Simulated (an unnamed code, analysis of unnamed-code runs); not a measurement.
# Zn_B in BP (F-43m): charge-transition levels and formation energies

Wanted: the transition levels of a substitutional impurity in BP (F-43m), from a cell of 64 host atoms with 1 B taken out and 1 Zn put in.

Program: the unnamed code. Level of theory: place-levels on LDA runs: charge-transition levels and formation energies with image-charge correction and potential alignment at the atomic sites. Results are calculated unless marked as measured.

**1. Starting point**

The cell holds 64 atoms: 31 B, 32 P and 1 Zn. Its edges and angles: a = 8.981 Å, b = 8.981 Å, c = 8.981 Å, α = 90.0°, β = 90.0°, γ = 90.0°. It derives from BP (space group F-43m). Nearest the centre at fractional (0.500, 0.500, 0.500): Zn57 at 0.00 Å, P8 at 1.94 Å, P53 at 1.94 Å, P31 at 1.94 Å, P46 at 1.94 Å, B27 at 3.18 Å, B19 at 3.18 Å, B12 at 3.18 Å.

Screening for the image-charge correction: ε∞ = 9.30, ε0 = 9.45, computed on the host (DFPT, PBEsol, on the LDA cell), and a cell off the functional's own equilibrium shifts the ionic part.

The cell's shortest repeat is 9.0 Å.

**2. The runs of each charge state**

Levels follow from differences of total energies between charge states, each relaxed by itself.

Each atom starts 0.05 Å or so off its site in a random direction: a symmetric start keeps its symmetry, and would miss off-centre moves and Jahn–Teller distortions. Forces are taken at the zone centre alone. The cell holds 1 electron more than the neutral one, with a uniform background that keeps it neutral on the whole.

The sampling was tested on the host first: at the k-points planned (1x1x1 Gamma-centred) its energy lies 0.111 eV an atom from the dense-mesh value, so the final energies take a denser sampling.

One of the inputs; charge, spin and start change from state to state.

File qm1.relax_smeared/input.yaml:

```yaml
crystal:
  lattice:
    - [8.98063008, 0.0, 0.0]
    - [0.0, 0.0, -8.98063008]
    - [0.0, 8.98063008, 0.0]
  atoms:
    - { symbol: B, position: [0.0, 0.0, 0.0] }
    - { symbol: B, position: [0.0, 0.25, 0.25] }
[... 5 atom lines left out ...]
    - { symbol: P, position: [0.375, 0.375, 0.375] }
[... 3 atom lines left out ...]
    - { symbol: B, position: [0.25, 0.25, 0.5] }
[... 6 atom lines left out ...]
    - { symbol: B, position: [0.25, 0.5, 0.25] }
[... 4 atom lines left out ...]
    - { symbol: P, position: [0.375, 0.875, 0.375] }
[... 2 atom lines left out ...]
    - { symbol: B, position: [0.25, 0.5, 0.75] }
    - { symbol: B, position: [0.25, 0.75, 0.5] }
[... 2 atom lines left out ...]
    - { symbol: P, position: [0.375, 0.625, 0.625] }
[... 2 atom lines left out ...]
    - { symbol: B, position: [0.5, 0.25, 0.25] }
[... 7 atom lines left out ...]
    - { symbol: B, position: [0.5, 0.25, 0.75] }
[... 1 atom line left out ...]
    - { symbol: B, position: [0.75, 0.25, 0.5] }
[... 1 atom line left out ...]
    - { symbol: P, position: [0.625, 0.375, 0.625] }
[... 3 atom lines left out ...]
    - { symbol: B, position: [0.5, 0.75, 0.25] }
    - { symbol: B, position: [0.75, 0.5, 0.25] }
[... 1 atom line left out ...]
    - { symbol: P, position: [0.625, 0.625, 0.375] }
[... 3 atom lines left out ...]
    - { symbol: Zn, position: [0.5, 0.5, 0.5] }
    - { symbol: B, position: [0.5, 0.75, 0.75] }
    - { symbol: B, position: [0.75, 0.5, 0.75] }
    - { symbol: B, position: [0.75, 0.75, 0.5] }
    - { symbol: P, position: [0.625, 0.625, 0.875] }
[... 1 atom line left out ...]
    - { symbol: P, position: [0.875, 0.625, 0.625] }
    - { symbol: P, position: [0.875, 0.875, 0.875] }
  host:
    repeats: [2, 2, 2]
    atoms:
      - { symbol: B, position: [0.0, 0.0, 0.0] }
      - { symbol: B, position: [0.0, 0.5, 0.5] }
      # ... 6 more atoms of the perfect host
total_charge: -1
basis:
  ecutwfc: 420
  xc_grid: 2
hamiltonian:
  xc: lda
kpoints:
  mp_grid: { grid: [1, 1, 1] }
scf:
  occupations: { method: fermi_dirac, width: 0.01 }
  max_iter: 80
output:
  forces: true
  charged_corrections:
    epsilon: 9.3
    static_epsilon: 9.45
    defect_position: [0.5, 0.5, 0.5]
relax:
  f_tol: 0.01
  max_steps: 80
  random_displacement: { amplitude: 0.05, seed: 7583 }
checkpoint:
  write: "../qm1.relax_smeared.run"
  compress: false
  write_wavefunctions: true
  write_every: 100000
```

Started as:

```
$ dft run input.yaml --threads 4 --pin off --max-ram 8478MiB --backend cpu --events-out ev --progress --plain --runs-dir out
```

Defect states can disperse in a cell of this size, so the energy is taken again at a 2×2×2 shifted mesh, on the relaxed structure.

The run of this state that the levels use, under LDA:

File qm1.point/input.yaml:

```yaml
crystal:
  checkpoint: "../qm1.relax_smeared.run"
  host: checkpoint
total_charge: -1
basis:
  ecutwfc: 420
  xc_grid: 2
hamiltonian:
  xc: lda
kpoints:
  mp_grid: { grid: [2, 2, 2], shift: [0.5, 0.5, 0.5] }
scf:
  occupations: { method: fermi_dirac, width: 0.01 }
  max_iter: 80
output:
  forces: true
  eigenvalues: true
  charged_corrections:
    epsilon: 9.3
    static_epsilon: 9.45
    defect_position: [0.5, 0.5, 0.5]
  eigenstates: { localisation: true }
  populations: true
  band_densities: [{ bands: [v1, v1] }, { bands: [c1, c1] }]
  write_density: true
  write_potential: true
  volumetric_format: npy
  elf: true
checkpoint:
  write: "../qm1.point.run"
  compress: false
  write_wavefunctions: false
  write_every: 100000
```

Relaxations under LDA at the zone centre alone; times on 4 threads of Intel Xeon 6975P-C (Granite Rapids), shared host:

| charge | moment (μB) | occupations | outcome | steps | largest displacement against the far atoms (Å) | time |
| --- | --- | --- | --- | --- | --- | --- |
| 0 | 1 | fermi-dirac | converged | 10 | 0.22 | 27 s |
| −1 | 0 | fermi-dirac | converged | 5 | 0.21 | 7.2 s |
| −1 | 2 | fermi-dirac | converged | 8 | 0.23 | 20 s |

Single points under LDA at a 2×2×2 shifted mesh; times on 4 threads of Intel Xeon 6975P-C (Granite Rapids), shared host:

| charge | moment (μB) | occupations | outcome | time |
| --- | --- | --- | --- | --- |
| 0 | 1 | fermi-dirac | converged | 38 s |
| −1 | 0 | fermi-dirac | converged | 16 s |
| −1 | 2 | fermi-dirac | converged | 40 s |

Distances (Å) from Zn57 to the nearest atoms after relaxation with LDA:

| charge | moment (μB) | 1. | 2. | 3. | 4. | 5. | 6. |
| --- | --- | --- | --- | --- | --- | --- | --- |
| −1 | 0 | P 2.15 | P 2.15 | P 2.15 | P 2.15 | B 3.23 | B 3.23 |
| −1 | 2 | P 2.16 | P 2.16 | P 2.16 | P 2.20 | B 3.21 | B 3.21 |
| 0 | 1 | P 2.15 | P 2.15 | P 2.15 | P 2.19 | B 3.20 | B 3.20 |

**3. Placing the levels, LDA**

A charged cell interacts with its images and the background, and its potential has another zero than the host's. place-levels removes the first by a point-charge model, screened by the static dielectric constant since the ions have relaxed around the charge, and the second by comparing potentials at atoms far from the defect.

The host is a run of the defect-free crystal in the same cutoffs, grids and k-points, so that basis and sampling errors cancel in part in the differences. The host is run in a cell of 8 atoms on a matching mesh. Its band edges are searched through the zone by a band path, so the gap is smaller than, or equal to, that on the mesh. Chemical potentials are energies per atom of B (alpha-rhombohedral (B12)) and Zn (hcp), run with the same functional and cutoff.

File levels.point.yaml:

```yaml
host:
  run: host.point.run
states: [q0_M1.point.run, qm1.point.run, qm1_M2.point.run]
geometry_from:
  q0_M1.point.run: q0_M1.relax_smeared.run
  qm1.point.run: qm1.relax_smeared.run
  qm1_M2.point.run: qm1_M2.relax_smeared.run
chemical_potentials:
  B:
    energy: -149.773834
    dataset: "<sha256 of the dataset>"
  Zn:
    energy: -3246.255129
    dataset: "<sha256 of the dataset>"
epsilon: 9.3
static_epsilon: 9.45
vertical:
  - { from: qm1.point.run, to: qm1.point_neutral.run }
  - { from: qm1_M2.point.run, to: qm1_M2.point_neutral.run }
```

Started as:

```
$ dft place-levels levels.point.yaml -- --threads 4 --pin off --max-ram 8478MiB
```

Numbers of over 12 decimals in the logs are rounded to 6 here.

The program printed:

```text
[... repeated set-up lines and file paths are left out, and long positions are rounded to six places ...]
(0/-1) 0.153 eV above the valence edge, 0.991 eV under the conduction edge
formation energy of charge 0: +3.087 eV with the Fermi level at the valence edge
formation energy of charge -1: +3.240 eV with the Fermi level at the valence edge
vertical -1 to 0: no energy, since no alignment is typed
  the change from vertical[0].from (qm1.point.run) to vertical[0].to (qm1.point_neutral.run): by its potential at epsilon 9.3 it stands at 0.499 0.499 0.500, with an rms radius of about 4.2 Å (2.4 2.4 2.4 Å across the planes of the cell's vectors); [...]
vertical -1 to 0: no energy, since no alignment is typed
  the change from vertical[1].from (qm1_M2.point.run) to vertical[1].to (qm1_M2.point_neutral.run): by its potential at epsilon 9.3 it stands at 0.975 0.975 0.025, with an rms radius of about 5.9 Å (3.4 3.4 3.4 Å across the planes of the cell's vectors); [...]
  edges by lda, gap 1.144 eV; the host is sampled to repeats of 25.40 Å
  the defect's cells are sampled to repeats of 25.40 Å, like sampling
  charge 0: +0.000 eV for its dipole among its images, +0.000 omitted
  states[0] (q0_M1.point.run): levels filled in part (TS 0.006 eV): its energy is of no whole electron's
  charge -1: -31136.1456 eV with its correction of +0.047 eV, at epsilon 9.45, aligned at sites: +0.1940 eV, mean over 35 atomic sites at or beyond 4.49 Å from the defect at [0.5000, 0.5000, 0.5000], with +0.000000 for the charge's moments and without [...]
  charge -1: states[2] (qm1_M2.point.run) stands 1.609 eV higher, with a moment of 2.00 μB against 0.00
  states[2] (qm1_M2.point.run): levels filled in part (TS 0.018 eV): its energy is of no whole electron's
  of states[0] (q0_M1.point.run): its alignment with the host at atomic sites is doubtful: the mean over the far sites moves by -0.0592 eV from their farther parts to their nearer, more than 0.05 eV. [...]
  of states[1] (qm1.point.run): it parts from the run at its places by a charge that spreads by about 2.4 Å along one vector (1.6 Å or more is wide), by its potential at epsilon 9.3, taken for that of held ions (one typed too small widens it), where the cell [...]
  of states[2] (qm1_M2.point.run): it parts from the run at its places by a charge that spreads by about 3.4 Å along one vector (1.6 Å or more is wide), by its potential at epsilon 9.3, taken for that of held ions (one typed too small widens it), where the [...]
  of vertical[0].from (qm1.point.run): it parts from the run at its places by a charge that spreads by about 2.4 Å along one vector (1.6 Å or more is wide), by its potential at epsilon 9.3, taken for that of held ions (one typed too small widens it), where [...]
  vertical[0].to (qm1.point_neutral.run): levels filled in part (TS 0.014 eV): its energy is of no whole electron's
  vertical[1].from (qm1_M2.point.run): levels filled in part (TS 0.018 eV): its energy is of no whole electron's
  of vertical[1].from (qm1_M2.point.run): its sublattices stand up to 0.0031 Å off the host's, which by the two runs' forces adds about +0.01 eV to its energy against the host's, and moves the band edges: relax the crystal first, and build the cells on it; [...]
  vertical[1].to (qm1_M2.point_neutral.run): levels filled in part (TS 0.006 eV): its energy is of no whole electron's
  of vertical[1].to (qm1_M2.point_neutral.run): its moments are held at its close (magnetization.spin_locking), by a field of 0.012 eV a Bohr magneton, and its energy and levels are of the state that this holds: a run that lets them go can end lower
```

Wall time 0.22 s (4 threads of Intel Xeon 6975P-C (Granite Rapids), shared host).

Levels between the charges placed, in eV above the valence top:

|  | gap (eV) | (0/−1) |
| --- | --- | --- |
| LDA | 1.14 | 0.15 |

Corrections by state:

| charge | moment (μB) | image terms and alignment (eV) | band filling (eV) | ε used | over the lowest of its charge, as the program ranks them, band filling apart (eV) |
| --- | --- | --- | --- | --- | --- |
| 0 | 1.0 | 0.000 | - | - | 0.000 |
| −1 | 0.0 | 0.047 | - | 9.45 | 0.000 |
| −1 | 2.0 | 0.035 | - | 9.45 | 1.609 |

The charged structures listed were also run neutral, and place-levels reads from each pair, by the potential or the spins, how wide the charge is by which they differ; that can be the carrier of either run.

| charge | rms radius (Å) | spread where it is widest against the cell (Å) | wide from (Å) | reading |
| --- | --- | --- | --- | --- |
| −1 | 4.2 | 2.42 | 1.56 | wide |

The neutral runs of these pairs need not share the spin of the lowest neutral state, and very wide values only mean spread over the cell.

From the program's caveats on the states, each cut to its opening words:

- charge 0 (1 μB): its alignment with the host at atomic sites is doubtful: the mean over the far sites moves by -0.0592 eV from their farther parts to their nearer, more than [...]
- charge 0 (1 μB): its sublattices stand up to 0.0035 Å off the host's, which by the two runs' forces adds about +0.01 eV to its energy against the host's, and moves the band [...]
- charge 0 (1 μB): its moments are held at its close (magnetization.spin_locking), by a field of 0.012 eV a Bohr magneton, and its energy and levels are of the state that this [...]
- charge −1: it parts from the run at its places by a charge that spreads by about 2.4 Å along one vector (1.6 Å or more is wide), by its potential at epsilon 9.3, taken [...]
- charge −1: its alignment with the host at atomic sites is doubtful: the mean over the far sites moves by -0.1047 eV from their farther parts to their nearer, more than [...]
- charge −1 (2 μB): it parts from the run at its places by a charge that spreads by about 3.4 Å along one vector (1.6 Å or more is wide), by its potential at epsilon 9.3, taken [...]
- charge −1 (2 μB): its alignment with the host at atomic sites is doubtful: the mean over the far sites moves by -0.1049 eV from their farther parts to their nearer, more than [...]
- charge −1 (2 μB): the host's ions (past the first shell or, of a walk that freed a part, those that it held) aren't shown at rest: they stand up to 0.060 Å off their sites, [...]
- charge −1 (2 μB): its sublattices stand up to 0.0031 Å off the host's, which by the two runs' forces adds about +0.01 eV to its energy against the host's, and moves the band [...]
- charge −1 (2 μB): its moments are held at its close (magnetization.spin_locking), by a field of 0.822 eV a Bohr magneton, and its energy and levels are of the state that this [...]

Chemical potentials of the elements' reference phases, run alike. Formation energy by charge state (elemental references; gap 1.14 eV):

| charge | at valence top (eV) | at conduction bottom (eV) | correction included (eV) |
| --- | --- | --- | --- |
| 0 | 3.09 | 3.09 | 0.00 |
| −1 | 3.24 | 2.10 | 0.05 |

Fermi level (eV), lowest formation energy (eV) and a bar from the least value:
```
     0.00       3.09 ##############################
     0.10       3.09 ##############################
     0.21       3.03 ############################
     0.31       2.93 #########################
     0.42       2.82 ######################
     0.52       2.72 ###################
     0.62       2.62 ################
     0.73       2.51 #############
     0.83       2.41 #########
     0.94       2.30 ######
     1.04       2.20 ###
     1.14       2.10
```

**4. Another choice**

The levels are placed again with one choice changed, to see how much they rest on it.

levels.try0.yaml is levels.point.yaml with these lines changed:

```diff
+defect_position:
+  qm1.point.run: [0.62, 0.62, 0.62]
+  qm1_M2.point.run: [0.62, 0.62, 0.62]
```

Started as:

```
$ dft place-levels levels.try0.yaml -- --threads 4 --pin off --max-ram 8478MiB
```

The program printed:

```text
(0/-1) 0.144 eV above the valence edge, 1.001 eV under the conduction edge
formation energy of charge 0: +3.087 eV with the Fermi level at the valence edge
formation energy of charge -1: +3.230 eV with the Fermi level at the valence edge
vertical -1 to 0: no energy, since no alignment is typed
vertical -1 to 0: no energy, since no alignment is typed
  edges by lda, gap 1.144 eV; the host is sampled to repeats of 25.40 Å
[... the lines on each state left out ...]
```

It took 0.22 s on 4 threads of Intel Xeon 6975P-C (Granite Rapids), shared host.

The change: the charge placed away from the defect.

Levels in eV above the valence top; the changed ones are not the defect's:

|  | gap (eV) | (0/−1) |
| --- | --- | --- |
| changed | 1.14 | 0.14 |
| as set up | 1.14 | 0.15 |

The largest shift is 0.01 eV.

**5. What a wrong or other choice does**

A choice is tested by changing it alone.

levels.try1.yaml is levels.point.yaml with these lines changed:

```diff
-epsilon: 9.3
-static_epsilon: 9.45
+epsilon: 12.37
+static_epsilon: 12.57
```

Started as:

```
$ dft place-levels levels.try1.yaml -- --threads 4 --pin off --max-ram 8478MiB
```

The program printed:

```text
(0/-1) 0.115 eV above the valence edge, 1.030 eV under the conduction edge
formation energy of charge 0: +3.087 eV with the Fermi level at the valence edge
formation energy of charge -1: +3.201 eV with the Fermi level at the valence edge
vertical -1 to 0: no energy, since no alignment is typed
vertical -1 to 0: no energy, since no alignment is typed
  edges by lda, gap 1.144 eV; the host is sampled to repeats of 25.40 Å
[... the lines on each state left out ...]
```

Elapsed: 0.22 s, on 4 threads of Intel Xeon 6975P-C (Granite Rapids), shared host.

The change: dielectric constants a third too high.

Levels in eV above the valence top; the changed ones are not the defect's:

|  | gap (eV) | (0/−1) |
| --- | --- | --- |
| changed | 1.14 | 0.11 |
| as set up | 1.14 | 0.15 |

The largest shift is 0.04 eV.

**6. Results**

```json
{"gap of the host": "1.14 eV (LDA)", "level (0/minus 1)": "0.15 eV above the valence top", "lowest of the charges placed, just above the valence top (0.02 eV)": "0", "lowest of the charges placed, just below the conduction bottom (0.02 eV)": "−1", "lowest formation energy at mid-gap of the charges run, elemental references": "2.67 eV"}
```

What this shows: Of the charges placed (−1 and 0), the lowest changes at 0.15 eV (0/−1) above the valence top, in a gap of 1.14 eV. Charges above 0 and below −1 were not placed, so these runs say nothing of levels that involve them. States placed: 0 at 1 μB; −1 at 0 μB and 2 μB. Other spin states or structures, where not listed, weren't placed. Zn is taken at its element; compounds, which aren't counted here, bound the chemical potentials and would shift these formation energies. The program doubts the alignment of potentials for at least one state, a sign that the cell is small. Keep in mind: the images are only 9.0 Å apart; LDA makes the gap too small and tends to spread out bound carriers; force components of up to 0.20 eV/Å remain in a run at the final settings.

[Logs are printed without paths, hosts, clocks, repeated set-up lines and the standing remarks that a program may print on its own settings, such as how far it seeks lower states.]

[Hosts, paths, dates, database ids (printed as entryN), source tags and the programs' standing remarks are cut or masked in the printed files.]

[Where a table of states has a column of steps, it counts the stored structures, which are thinned; the runs took as many ionic steps or more.]

[A defect's name tells the site on which it was built; relaxed atoms can leave that site.]

[For some hosts the program warned that the k-mesh of the response run may be too coarse for force constants and the static dielectric constant; such warnings are not shown here.]
